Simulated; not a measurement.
Records of electronic-structure calculations.

```
InS (Pnnm): spin-orbit coupling beyond the local functionals
1.0
     4.44300    0.00000    0.00000
     0.00000   10.64200    0.00000
     0.00000    0.00000    3.94000
In S
4 4
Direct
  0.12500 0.12100 0.00000
  0.87500 0.87900 0.00000
  0.62500 0.37900 0.50000
  0.37500 0.62100 0.50000
  0.99500 0.35500 0.00000
  0.00500 0.64500 0.00000
  0.49500 0.14500 0.50000
  0.50500 0.85500 0.50000
# method: DFT, HSE06 with spin-orbit coupling, plane waves, PAW (and 1 further level or step)
# program: unnamed code
# settings of one run: cutoff 420 eV, 4×2×4 k-mesh, smearing width 0.02 eV, default PAW
# cost: 2 runs, 3.2 min in all on 1 × NVIDIA H100 80GB HBM3 (shared by 6 runs) with 3 threads of AMD EPYC 7R13 (Zen 3), shared host (the runs of this entry)
# notes: The database entry behind the starting cell differs from later determinations by our own check (old, unrefined inner coordinates). The cell and positions come from the Crystallography Open Database and are kept as given unless a step says otherwise.
# HSE06: 1.35 eV
# HSE06+SOC: 1.35 eV
```

[Paths, hosts, dates, memory and timing lines, banners, echoed tables and standing remarks are left out of the program output.]

[Logs are printed without paths, hosts, clocks, repeated set-up lines and the standing remarks that a program may print on its own settings, such as how far it seeks lower states.]

[Runs of the session that timed out or met a known fault of the program may be left out.]

[Cells called generated may have been cut or substituted from an entry of the Crystallography Open Database or the Materials Project.]

[Hosts, paths, dates, database ids (printed as entryN), source tags and the programs' standing remarks are cut or masked in the printed files.]
